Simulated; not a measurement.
# S_Cd (+1) in a 54-atom cell of CdS (F-43m)

Wanted: the geometry of S_Cd at charge +1 in CdS (F-43m), and the states that it brings. We take a cell of 54 host atoms with 1 Cd taken out and 1 S put in.

Method: plane-wave PAW DFT, r2SCAN; relaxation and single points of a defect supercell at fixed charge in a uniform background.

### 1. Starting point

The cell holds 54 atoms: 26 Cd and 28 S. Cell: a = 12.471 Å, b = 12.471 Å, c = 12.471 Å, α = 60.0°, β = 60.0°, γ = 60.0°. It derives from CdS (space group F-43m). Nearest the centre at fractional (0.667, 0.333, 0.667): S47 at 0.00 Å, S40 at 2.55 Å, S22 at 2.55 Å, S28 at 2.55 Å, S24 at 2.55 Å, Cd45 at 4.16 Å, Cd37 at 4.16 Å, Cd51 at 4.16 Å. The cell carries charge +1.

Screening for the image-charge correction: ε∞ = 6.49, ε0 = 10.34, computed on the host (DFPT, PBEsol, on the r2SCAN cell), and a cell off the functional's own equilibrium shifts the ionic part.

The cell's shortest repeat is 12.5 Å.

The total moment is held at 1 μB.

### 2. Relaxing the atoms, r2SCAN

Each atom starts 0.05 Å or so off its site in a random direction: a symmetric start keeps its symmetry, and would miss off-centre moves and Jahn–Teller distortions. Forces are taken at one point at (¼, ¼, ¼). The cell holds 1 electron fewer than the neutral one, with a uniform background that keeps it neutral on the whole. The electron count is odd, so at least one spin is unpaired; this run locks the moment at 1 μB.

qp1_M1.relax/input.yaml

```yaml
crystal:
  lattice:
    - [0.0, 8.81802939, 8.81802939]
    - [8.81802939, 0.0, 8.81802939]
    - [8.81802939, 8.81802939, 0.0]
  atoms:
    - { symbol: Cd, position: [0.0, 0.0, 0.0] }
    - { symbol: S, position: [0.25, 0.25, 0.25] }
    - { symbol: Cd, position: [0.0, 0.0, 0.33333333] }
    - { symbol: S, position: [0.25, 0.25, 0.58333333] }
    - { symbol: Cd, position: [0.0, 0.0, 0.66666667] }
    - { symbol: S, position: [0.25, 0.25, 0.91666667] }
    - { symbol: Cd, position: [0.0, 0.33333333, 0.0] }
    - { symbol: S, position: [0.25, 0.58333333, 0.25] }
    - { symbol: Cd, position: [0.0, 0.33333333, 0.33333333] }
    - { symbol: S, position: [0.25, 0.58333333, 0.58333333] }
    - { symbol: Cd, position: [0.0, 0.33333333, 0.66666667] }
    - { symbol: S, position: [0.25, 0.58333333, 0.91666667] }
    - { symbol: Cd, position: [0.0, 0.66666667, 0.0] }
    - { symbol: S, position: [0.25, 0.91666667, 0.25] }
    - { symbol: Cd, position: [0.0, 0.66666667, 0.33333333] }
    - { symbol: S, position: [0.25, 0.91666667, 0.58333333] }
    - { symbol: Cd, position: [0.0, 0.66666667, 0.66666667] }
    - { symbol: S, position: [0.25, 0.91666667, 0.91666667] }
    - { symbol: Cd, position: [0.33333333, 0.0, 0.0] }
    - { symbol: S, position: [0.58333333, 0.25, 0.25] }
    - { symbol: Cd, position: [0.33333333, 0.0, 0.33333333] }
    - { symbol: S, position: [0.58333333, 0.25, 0.58333333] }
    - { symbol: Cd, position: [0.33333333, 0.0, 0.66666667] }
    - { symbol: S, position: [0.58333333, 0.25, 0.91666667] }
    - { symbol: Cd, position: [0.33333333, 0.33333333, 0.0] }
    - { symbol: S, position: [0.58333333, 0.58333333, 0.25] }
    - { symbol: Cd, position: [0.33333333, 0.33333333, 0.33333333] }
    - { symbol: S, position: [0.58333333, 0.58333333, 0.58333333] }
    - { symbol: Cd, position: [0.33333333, 0.33333333, 0.66666667] }
    - { symbol: S, position: [0.58333333, 0.58333333, 0.91666667] }
    - { symbol: Cd, position: [0.33333333, 0.66666667, 0.0] }
    - { symbol: S, position: [0.58333333, 0.91666667, 0.25] }
    - { symbol: Cd, position: [0.33333333, 0.66666667, 0.33333333] }
    - { symbol: S, position: [0.58333333, 0.91666667, 0.58333333] }
    - { symbol: Cd, position: [0.33333333, 0.66666667, 0.66666667] }
    - { symbol: S, position: [0.58333333, 0.91666667, 0.91666667] }
    - { symbol: Cd, position: [0.66666667, 0.0, 0.0] }
    - { symbol: S, position: [0.91666667, 0.25, 0.25] }
    - { symbol: Cd, position: [0.66666667, 0.0, 0.33333333] }
    - { symbol: S, position: [0.91666667, 0.25, 0.58333333] }
    - { symbol: Cd, position: [0.66666667, 0.0, 0.66666667] }
    - { symbol: S, position: [0.91666667, 0.25, 0.91666667] }
    - { symbol: Cd, position: [0.66666667, 0.33333333, 0.0] }
    - { symbol: S, position: [0.91666667, 0.58333333, 0.25] }
    - { symbol: Cd, position: [0.66666667, 0.33333333, 0.33333333] }
    - { symbol: S, position: [0.91666667, 0.58333333, 0.58333333] }
    - { symbol: S, position: [0.66666667, 0.33333333, 0.66666667] }
    - { symbol: S, position: [0.91666667, 0.58333333, 0.91666667] }
    - { symbol: Cd, position: [0.66666667, 0.66666667, 0.0] }
    - { symbol: S, position: [0.91666667, 0.91666667, 0.25] }
    - { symbol: Cd, position: [0.66666667, 0.66666667, 0.33333333] }
    - { symbol: S, position: [0.91666667, 0.91666667, 0.58333333] }
    - { symbol: Cd, position: [0.66666667, 0.66666667, 0.66666667] }
    - { symbol: S, position: [0.91666667, 0.91666667, 0.91666667] }
  host:
    repeats: [3, 3, 3]
    atoms:
      - { symbol: Cd, position: [0.0, 0.0, 0.0] }
      - { symbol: S, position: [0.75, 0.75, 0.75] }
total_charge: 1
basis:
  ecutwfc: 500
  xc_grid: 2
hamiltonian:
  xc: r2scan
  pseudopotentials: { kind: paw, paw: { folder: soft_1 } }
kpoints:
  mp_grid: { grid: [1, 1, 1], shift: [0.25, 0.25, 0.25] }
magnetization:
  spin_polarized: true
  initial_magnetization: 1
  spin_locking: { lock_magnetization: hard }
scf:
  occupations: { method: fixed }
  max_iter: 100
output:
  forces: true
  charged_corrections:
    epsilon: 6.49
    static_epsilon: 10.34
    defect_position: [0.666667, 0.333333, 0.666667]
relax:
  f_tol: 0.02
  max_steps: 80
  random_displacement: { amplitude: 0.05, seed: 2306 }
checkpoint:
  write: "../qp1_M1.relax.run"
  compress: false
  write_wavefunctions: true
  write_every: 100000
```

On the command line:

```console
> dft run input.yaml --threads 5 --pin off --max-ram 37683MiB --backend cuda --events-out ev --progress --plain --runs-dir out
```

Numbers of over 12 decimals in the logs are rounded to 6 here.

What it wrote:

```text
[... repeated set-up lines and file paths are left out, and long positions are rounded to six places ...]
Warning: This run holds its total moment fixed (magnetization.spin_locking.lock_magnetization: hard) and mixes its density by anderson or broyden (scf.mixing.algorithm, typed or taken by auto). [...]
Engine: dft, x86_64-unknown-linux-gnu
Pseudopotentials: kind: paw
Pseudopotential: Cd, paw, valence charge 20, recommended cutoff 500 eV (meta_gga), soft_1/Cd.paw
Pseudopotential: S, paw, valence charge 6, recommended cutoff 500 eV (meta_gga), soft_1/S.paw
Functional definition: r2SCAN
  parameter k0 = 0.174
  parameter k1 = 0.065
  parameter a1 = 4.9479
  exchange = r2scan_x(k0 = k0, k1 = k1, a1 = a1)
  correlation = r2scan_c
device memory: the entry about to start is reckoned to put 9.9 GiB on a device that reports 63.4 GiB free
GPU FFT provider: cuFFT
GPU libraries: cuBLAS 13.8.2, cuFFT 12.4.0, cuSOLVER 12.3.4
Crystal: 54 atoms, lattice volume = 1371.338 Å³
Basis set: ecut = 500 eV, 34717 PW (Γ), exchange–correlation on 192×192×192 points (8 copies of the dense FFT grid, shifted against one another)
Bands: 413, of which v1, the nominal top of the filled ones, is band 344 counted from 1 (343 counted from 0)
Symmetry: 1 space group operations
k-points: 1
Non-local potential: Cd, projectors of the file, l = 0: 3, l = 1: 2, l = 2: 2, l = 3: 1
Non-local potential: S, projectors of the file, l = 0: 2, l = 1: 2, l = 2: 1
PAW form: soft (Blöchl's): semilocal exchange-correlation on the pseudo side does not see the compensation charge
PAW frozen core: Cd, regenerated for the run's functional (the file was generated under x = pbe(κ = 0.804, μ = 0.219515), c = pbe(β = 0.066725))
PAW frozen core: S, regenerated for the run's functional (the file was generated under x = pbe(κ = 0.804, μ = 0.219515), c = pbe(β = 0.066725))
PAW one-centre angular grid: Cd, 590 points (default); XC on 160 Gauss nodes
PAW one-centre angular grid: S, 302 points (default); XC on 160 Gauss nodes
Initial density: superposition of atomic densities (chi_scale 0.1, normalization cell, long waves kept (reshape's long-wave potential 0.30 eV rms))
Starting moments: Σ|m| = 1 μB on 54 of 54 sites
Initial wavefunctions: pseudopotential atomic-orbital guess
GPU buffer pool allocated for 884736 grid points (all kernels)
GPU transforms: local potential: pruned to the plane-wave sphere, on 90×90×90; band sums: pruned to the plane-wave sphere, on 96×96×96
Functional: x = r2scan, c = r2scan; τ floored in thin density (d = 2e-4 eV/Å³)
SCF iter   1: F=—  HF=-240387.754453 eV  |F-HF|=—  |Δ(HF+E_count)|=         —  Δρ=2.12e-2 (↑2.02e-2 ↓2.12e-2)  dr2=5.21e1  dr2_τ=1.84e-1  dr2_m=7.37e-3  M=1.000 μB ∫|m|=1.001 μB  β_m=1.20  ethr=3.10e-3  ⟨swp⟩=5.0  Hψ=2396  notcnv=0  defer=126
preconditioner: auto → Resta (q_TF=auto, 2.431 Å⁻¹)  ε∞=4.2  [insulator: Δε(μ)=1.030 eV  Ē_g=12.349 eV  n_scr=330 (ndim 8)  ℏωp=21.9 eV  f_vac=0.076  ε∞_Penn≈4.2]
spin=Collinear: Resta preconditioning applied to the charge; magnetization (m = ρ↑ − ρ↓) channel mixes plain (no charge-response kernel on spin).
SCF iter   2: F=—  HF=-240380.866769 eV  |F-HF|=—  |Δ(HF+E_count)|=    6.89e0  Δρ=1.24e-2 (↑1.23e-2 ↓1.24e-2)  dr2=1.04e1  dr2_τ=1.34e-1  dr2_m=9.18e-2  M=1.000 μB ∫|m|=1.094 μB  β_m=1.20  ethr=3.10e-3  ⟨swp⟩=3.0  Hψ=1411  notcnv=0  defer=132  κ⁻¹=1.0e0(r=1)
SCF iter   3: F=—  HF=-240380.304291 eV  |F-HF|=—  |Δ(HF+E_count)|=   5.62e-1  Δρ=6.95e-3 (↑6.90e-3 ↓6.95e-3)  dr2=2.61e0  dr2_τ=2.64e-2  dr2_m=9.08e-3  M=1.000 μB ∫|m|=1.284 μB  β_m=1.20  ethr=1.52e-3  ⟨swp⟩=3.0  Hψ=1406  notcnv=0  defer=135  κ⁻¹=4.4e-2(r=2)
SCF iter   4: F=—  HF=-240380.402379 eV  |F-HF|=—  |Δ(HF+E_count)|=   9.81e-2  Δρ=3.56e-3 (↑3.37e-3 ↓3.56e-3)  dr2=6.24e-1  dr2_τ=4.09e-3  dr2_m=4.51e-3  M=1.000 μB ∫|m|=1.271 μB  β_m=1.20  ethr=3.80e-4  ⟨swp⟩=3.0  Hψ=1293  notcnv=0  defer=135  κ⁻¹=9.1e-3(r=3)
SCF iter   5: F=—  HF=-240380.453383 eV  |F-HF|=—  |Δ(HF+E_count)|=   5.10e-2  Δρ=1.59e-3 (↑1.59e-3 ↓1.45e-3)  dr2=1.38e-1  dr2_τ=7.34e-4  dr2_m=2.08e-3  M=1.000 μB ∫|m|=1.258 μB  β_m=1.20  ethr=9.08e-5  ⟨swp⟩=3.0  Hψ=1374  notcnv=0  defer=135  κ⁻¹=2.6e-3(r=4)
SCF iter   6: F=—  HF=-240380.479995 eV  |F-HF|=—  |Δ(HF+E_count)|=   2.66e-2  Δρ=7.66e-4 (↑7.66e-4 ↓7.40e-4)  dr2=3.39e-2  dr2_τ=2.47e-4  dr2_m=6.63e-4  M=1.000 μB ∫|m|=1.287 μB  β_m=1.20  ethr=2.01e-5  ⟨swp⟩=3.0  Hψ=1182  notcnv=0  defer=135  κ⁻¹=7.3e-4(r=5)
SCF iter   7: F=—  HF=-240380.491287 eV  |F-HF|=—  |Δ(HF+E_count)|=   1.13e-2  Δρ=5.07e-4 (↑5.07e-4 ↓4.79e-4)  dr2=1.20e-2  dr2_τ=1.00e-4  dr2_m=1.62e-4  M=1.000 μB ∫|m|=1.305 μB  β_m=1.20  ethr=4.94e-6  ⟨swp⟩=3.0  Hψ=1182  notcnv=0  defer=135  κ⁻¹=2.0e-4(r=6)
SCF iter   8: F=—  HF=-240380.484288 eV  |F-HF|=—  |Δ(HF+E_count)|=   7.00e-3  Δρ=2.72e-4 (↑2.66e-4 ↓2.72e-4)  dr2=3.19e-3  dr2_τ=2.96e-5  dr2_m=4.71e-5  M=1.000 μB ∫|m|=1.310 μB  β_m=1.20  ethr=1.74e-6  ⟨swp⟩=2.0  Hψ=1178  notcnv=0  defer=135  κ⁻¹=4.8e-5(r=7)
SCF iter   9: F=—  HF=-240380.491710 eV  |F-HF|=—  |Δ(HF+E_count)|=   7.42e-3  Δρ=1.43e-4 (↑1.43e-4 ↓1.39e-4)  dr2=7.50e-4  dr2_τ=7.84e-6  dr2_m=5.02e-5  M=1.000 μB ∫|m|=1.316 μB  β_m=1.20  ethr=4.64e-7  ⟨swp⟩=2.0  Hψ=1355  notcnv=0  defer=135  κ⁻¹=2.2e-5(r=8)
SCF iter  10: F=—  HF=-240380.492317 eV  |F-HF|=—  |Δ(HF+E_count)|=   6.07e-4  Δρ=1.76e-4 (↑1.76e-4 ↓7.45e-5)  dr2=6.56e-4  dr2_τ=4.46e-6  dr2_m=6.43e-5  M=1.000 μB ∫|m|=1.313 μB  β_m=1.20  ethr=1.09e-7  ⟨swp⟩=3.0  Hψ=1578  notcnv=0  defer=135  κ⁻¹=1.1e-5(r=8)
SCF iter  11: F=—  HF=-240380.492350 eV  |F-HF|=—  |Δ(HF+E_count)|=   3.29e-5  Δρ=1.72e-4 (↑1.72e-4 ↓7.48e-5)  dr2=6.52e-4  dr2_τ=4.27e-6  dr2_m=5.84e-5  M=1.000 μB ∫|m|=1.311 μB  β_m=1.20  ethr=9.55e-8  ⟨swp⟩=1.5  Hψ=855  notcnv=0  defer=135  κ⁻¹=3.8e-7(r=8)
SCF iter  12: F=—  HF=-240380.492556 eV  |F-HF|=—  |Δ(HF+E_count)|=   2.06e-4  Δρ=1.06e-4 (↑1.06e-4 ↓7.06e-5)  dr2=3.23e-4  dr2_τ=2.20e-6  dr2_m=1.23e-5  M=1.000 μB ∫|m|=1.297 μB  β_m=1.20  ethr=9.49e-8  ⟨swp⟩=3.0  Hψ=1653  notcnv=0  defer=135  κ⁻¹=1.2e-6(r=8)
SCF iter  13: F=—  HF=-240380.492622 eV  |F-HF|=—  |Δ(HF+E_count)|=   6.66e-5  Δρ=4.21e-5 (↑3.31e-5 ↓4.21e-5)  dr2=6.88e-5  dr2_τ=4.63e-7  dr2_m=2.56e-6  M=1.000 μB ∫|m|=1.284 μB  β_m=1.20  ethr=4.70e-8  ⟨swp⟩=3.0  Hψ=1653  notcnv=0  defer=135  κ⁻¹=4.5e-6(r=8)
SCF iter  14: F=—  HF=-240380.492647 eV  |F-HF|=—  |Δ(HF+E_count)|=   2.46e-5  Δρ=2.60e-5 (↑2.60e-5 ↓1.56e-5)  dr2=1.43e-5  dr2_τ=1.67e-7  dr2_m=2.98e-6  M=1.000 μB ∫|m|=1.284 μB  β_m=1.20  ethr=1.00e-8  ⟨swp⟩=3.0  Hψ=1415  notcnv=0  defer=135  κ⁻¹=2.9e-5(r=8)
[...]
SCF iter   6: F=—  HF=-240381.994189 eV  |F-HF|=—  |Δ(HF+E_count)|=   1.80e-2  Δρ=1.53e-5 (↑1.27e-5 ↓1.53e-5)  dr2=1.51e-5  dr2_τ=6.55e-8  dr2_m=2.21e-7  M=1.000 μB ∫|m|=1.160 μB  β_m=1.20  ethr=3.55e-9  ⟨swp⟩=2.0  Hψ=1175  notcnv=0  defer=130  κ⁻¹=1.2e-4(r=5)
SCF iter   7: F=—  HF=-240381.994190 eV  |F-HF|=—  |Δ(HF+E_count)|=   1.23e-6  Δρ=9.27e-6 (↑6.55e-6 ↓9.27e-6)  dr2=3.51e-6  dr2_τ=4.75e-8  dr2_m=2.60e-7  M=1.000 μB ∫|m|=1.160 μB  β_m=1.20  ethr=2.19e-9  ⟨swp⟩=2.5  Hψ=1256  notcnv=0  defer=130  κ⁻¹=4.6e-5(r=6)
SCF iter   8: F=—  HF=-240381.994191 eV  |F-HF|=—  |Δ(HF+E_count)|=   1.31e-6  Δρ=5.68e-6 (↑3.79e-6 ↓5.68e-6)  dr2=1.15e-6  dr2_τ=1.43e-8  dr2_m=7.12e-8  M=1.000 μB ∫|m|=1.160 μB  β_m=1.20  ethr=5.11e-10  ⟨swp⟩=3.0  Hψ=1258  notcnv=0  defer=130  κ⁻¹=1.6e-5(r=7)
SCF iter   9: F=—  HF=-240381.994191 eV  |F-HF|=—  |Δ(HF+E_count)|=   2.72e-7  Δρ=2.79e-6 (↑2.63e-6 ↓2.79e-6)  dr2=2.20e-7  dr2_τ=2.94e-9  dr2_m=1.96e-9  M=1.000 μB ∫|m|=1.160 μB  β_m=1.20  ethr=1.67e-10  ⟨swp⟩=3.0  Hψ=1258  notcnv=0  defer=130  κ⁻¹=2.9e-6(r=8)
SCF iter  10: F=—  HF=-240381.994192 eV  |F-HF|=—  |Δ(HF+E_count)|=   1.61e-7  Δρ=1.28e-6 (↑1.23e-6 ↓1.28e-6)  dr2=6.15e-8  dr2_τ=4.94e-10  dr2_m=1.78e-9  M=1.000 μB ∫|m|=1.160 μB  β_m=1.20  ethr=1.46e-11  ⟨swp⟩=4.0  Hψ=2479  notcnv=0  κ⁻¹=5.4e-5(r=8)
SCF iter  11: F=-240381.994192 eV  HF=-240381.994192 eV  |F-HF|=8.27e-9  |Δ(HF+E_count)|=   3.84e-8  Δρ=4.38e-7 (↑4.08e-7 ↓4.38e-7)  dr2=8.67e-9  dr2_τ=5.92e-11  dr2_m=4.96e-10  M=1.000 μB ∫|m|=1.160 μB  ethr=8.95e-12  ⟨swp⟩=4.0  Hψ=2085  notcnv=0
SCF 13 converged in 11 iterations: F = -240381.994192 eV  dr2 = 8.67e-9
relax step  13: F+E_penalty+E_count = -240381.99419167 eV  Δ(F+E_penalty+E_count) = -1.562e-3 eV  max|allowed force component| = 7.816e-3 eV/Å  Δτ_max = 0.0230 Å  (11 SCF iters, accepted)
NSCF: frozen V_eff on 1 k-points
the band table was solved once a step of the walk had ended and its energy, with any forces and stress, was formed, with the checks that follow a solve (4558 applications of the Hamiltonian). They found nothing against the state; [...]
iter 1 solved again at ethr=1.28e-12 eV; its pass at ethr=3.10e-3 eV (dr2=8.78e-9 eV) is discarded
SCF iter   1: F=—  HF=-240381.994192 eV  |F-HF|=—  |Δ(HF+E_count)|=         —  Δρ=4.38e-7 (↑4.08e-7 ↓4.38e-7)  dr2=8.67e-9  dr2_τ=5.92e-11  dr2_m=4.95e-10  M=1.000 μB ∫|m|=1.160 μB  β_m=1.20  ethr=1.28e-12  ⟨swp⟩=2.0  Hψ=2979  notcnv=0
SCF iter   2: F=-240381.994192 eV  HF=-240381.994192 eV  |F-HF|=1.78e-9  |Δ(HF+E_count)|=   6.96e-9  Δρ=3.03e-7 (↑2.91e-7 ↓3.03e-7)  dr2=5.27e-9  dr2_τ=2.49e-11  dr2_m=5.57e-11  M=1.000 μB ∫|m|=1.160 μB  ethr=1.26e-12  ⟨swp⟩=3.0  Hψ=1950  notcnv=0
SCF 14 converged in 2 iterations: F = -240381.994192 eV  dr2 = 5.27e-9
NSCF: frozen V_eff on 1 k-points
the band table was solved once a step of the walk had ended and its energy, with any forces and stress, was formed, with the checks that follow a solve (3290 applications of the Hamiltonian). They found nothing against the state; [...]
SCF converged after 2 iterations
Stability not checked: this state was not tested for a lower state beside it, because the mixer in use, unlike msr1, does not test its closes by its own steps (another_mixer; see scf.mixing.algorithm and scf.lower_state_search)
Magnetization: 1.0000 μB (344.0000 up, 343.0000 down)
Absolute magnetization: 1.1613 μB (∫|ρ↑−ρ↓|, with the PAW one-centre terms)
Spin contamination: 0.0050 ħ² per cell (⟨S²⟩ above its minimum at these occupations)
Per-site moments (μB) at R_I (Å): [(1.8676630918976343e-5, 1.046602), (0.000390686, 1.034690), (6.496710500326283e-5, 1.043126), [... 51 left out ...]
Free energy (F): -240381.994192 eV
Harris-Foulkes:  -240381.994192 eV  (|F-HF|=1.78e-9)
Internal energy: -240381.994192 eV  (E = F + TS)
E sigma→0 (E₀):  -240381.994192 eV
Fermi energy:    6.267588 (↑ 6.267588, ↓ 6.198184) eV
--- Per-component energies (eV) ---
  E_band       = -14145.415612
  E_kinetic    = 14389.001644
  E_local      = -108096.405772  (includes V_loc(G=0)·N_el)
  E_nonlocal   = 4119.933990
  E_hartree    = 49195.720897
  E_xc         = -6199.168396
  E_vxc        = -8104.989397  (∫ρ·V_xc dr)
  E_paw        = -124445.847741  (= ΣΔE_a)
  E_vpaw       = -15348.629117  (= ΣTr[D̂ρ^β])
  E_aug_tail   = 0.000326  (compensation charges beyond the density's cutoff)
  E_vtau       = 504.231442  (kinetic-family band-sum trace: ∫τ·v_τ [+ j·A + Jᵃ·Aᵃ] dr)
  E_ewald      = -69327.471788
  E_core_change = -17.757351  (= ΣΔE_core)
  E_smearing   = -0.000000  (= −TS)
  E_closure    = -0.000000  (closes the sum)
  E_deformation_potential = 12.358762  (in the stress; not in F)
  Σ components = -240381.994192   (vs F -240381.994192, Δ=0.00e0)
--- Forces (eV/Å), atoms counted from 1 ---
  atom   1  Cd    -0.00123622    -0.00101171    -0.00111088
  atom   2  S      0.00283240     0.00622023     0.00138291
  [... 19 atoms left out ...]
  atom  22  S      0.00279440     0.00269901     0.00319191
  [... 1 atom left out ...]
  atom  24  S      0.00113740     0.00032643    -0.00055228
  atom  25  Cd    -0.00198247    -0.00098598     0.00113515
  [... 2 atoms left out ...]
  atom  28  S     -0.00439916     0.00557922    -0.00287224
  [... 8 atoms left out ...]
  atom  37  Cd     0.00052965    -0.00343135     0.00129055
  [... 2 atoms left out ...]
  atom  40  S      0.00131872    -0.00219500     0.00312151
  atom  41  Cd    -0.00060132    -0.00035114    -0.00159621
  [... 1 atom left out ...]
  atom  43  Cd     0.00164189     0.00103145    -0.00162204
  [... 3 atoms left out ...]
  atom  47  S      0.00167209    -0.00748951    -0.00637794
  [... 5 atoms left out ...]
  atom  53  Cd     0.00086991     0.00004204     0.00099970
  [... 1 atom left out ...]
  max |Σ_I F_I| component: 7.77e-4 eV/Å
--- Charged-cell corrections in eV (Makov–Payne, q = +1.000 e, ε = 10.340) ---
  F (periodic)     = -240381.994192  (uncorrected; the corrections below are reported, never added to it)
  E_corr1          = +0.181020  (monopole, q²α_M/2εL)
  F Makov-Payne    = -240381.813172  (F + E_corr1; no measured alignment; for a localised charge, not one spread in a band: unchecked)
  no potential alignment in this run, which stands beside a crystal: run the host's input off dft write-host-input, and read the two finished runs by dft place-levels (neither reads a slab, a wire or a sheet, whose cell leaves a vacuum)
--- Band table (eV) ---
  k-point 0 ↑: bands = ["-98.1942", "-98.1904", "-98.0207", "-98.0205", [... 405 left out ...] "13.7867", "13.8086", "13.8397", "13.8584"]
  k-point 0 ↓: bands = ["-98.1937", "-98.1899", "-98.0166", "-98.0164", [... 405 left out ...] "13.7917", "13.8228", "13.8458", "13.8805"]
--- Relaxed structure (13 steps of the walk, 12 accepted, 0 SCFs on fresh bases) ---
  F+E_penalty+E_count = -240381.99419167 eV   max|allowed force component| = 7.816e-3 eV/Å
  atoms:
    - { symbol: Cd, position: [-0.000745, 0.002550, -0.000719] }
    - { symbol: S, position: [0.241414, 0.247406, 0.260717] }
    [... 19 atoms left out ...]
    - { symbol: S, position: [0.582173, 0.249638, 0.588411] }
    [... 1 atom left out ...]
    - { symbol: S, position: [0.572104, 0.239633, 0.934747] }
    - { symbol: Cd, position: [0.328157, 0.326435, 0.008981] }
    [... 2 atoms left out ...]
    - { symbol: S, position: [0.615937, 0.565951, 0.573328] }
    [... 8 atoms left out ...]
    - { symbol: Cd, position: [0.658814, -0.004373, 0.009139] }
    [... 2 atoms left out ...]
    - { symbol: S, position: [0.899051, 0.283080, 0.573160] }
    - { symbol: Cd, position: [0.662717, 0.001636, 0.671139] }
    [... 1 atom left out ...]
    - { symbol: Cd, position: [0.658200, 0.325766, 0.006518] }
    [... 3 atoms left out ...]
    - { symbol: S, position: [0.694244, 0.361247, 0.653779] }
    [... 5 atoms left out ...]
    - { symbol: Cd, position: [0.675623, 0.668237, 0.672062] }
    [... 1 atom left out ...]
```

Elapsed: 38 s, on 1 × NVIDIA H100 80GB HBM3 with 5 threads of AMD EPYC 7R13 (Zen 3), shared host; peak memory 3.4 GiB; 66 s of CPU time.

Step by step:

```csv
step,energy less that of the first step (eV),largest force component (eV/Å)
1,0.0000,1.6098
2,-0.9414,0.8805
3,-1.2869,0.1918
4,-1.3336,0.0964
5,-1.3428,0.1344
6,-1.3710,0.2844
7,-1.3904,0.2035
8,-1.4122,0.5563
9,-1.4425,0.2573
10,-1.4231,0.2225
11,-1.4988,0.0383
12,-1.5000,0.0451
13,-1.5016,0.0078
```

Relaxation step 10 was tried and not accepted.

The atoms that moved most (Å, from the sites as typed, ahead of the random displacement, the mean shift of all atoms taken out):

```csv
atom,dx,dy,dz,length
S47,0.127,0.132,0.485,0.518
S28,-0.247,0.201,0.130,0.344
S40,0.196,-0.243,0.132,0.339
Cd9,-0.087,-0.205,0.070,0.234
Cd51,-0.204,-0.085,0.069,0.231
S24,0.062,0.063,-0.195,0.214
Cd11,0.128,0.058,0.091,0.167
Cd53,0.055,0.129,0.088,0.166
```

The largest force component ends at 0.0078 eV/Å, within the tolerance of 0.02 eV/Å. The energy fell by 1.50 eV, counted from the randomly displaced start.

Neighbours of S47 at the end:

```csv
atom,distance (Å)
S28,2.098
S40,2.099
S24,2.925
S22,2.962
Cd11,3.833
Cd53,3.833
Cd43,4.003
Cd9,4.053
Cd51,4.054
```

Among the atoms that came to bonding distance: S28–S47 2.10 Å (from 2.55); S40–S47 2.10 Å (from 2.55).

[end of part 1 of 2]

[Logs are printed without paths, hosts, clocks, repeated set-up lines and the standing remarks that a program may print on its own settings, such as how far it seeks lower states.]

[Hosts, paths, dates, database ids (printed as entryN), source tags and the programs' standing remarks are cut or masked in the printed files.]

[A defect's name tells the site on which it was built; relaxed atoms can leave that site.]

[For some hosts the program warned that the k-mesh of the response run may be too coarse for force constants and the static dielectric constant; such warnings are not shown here.]
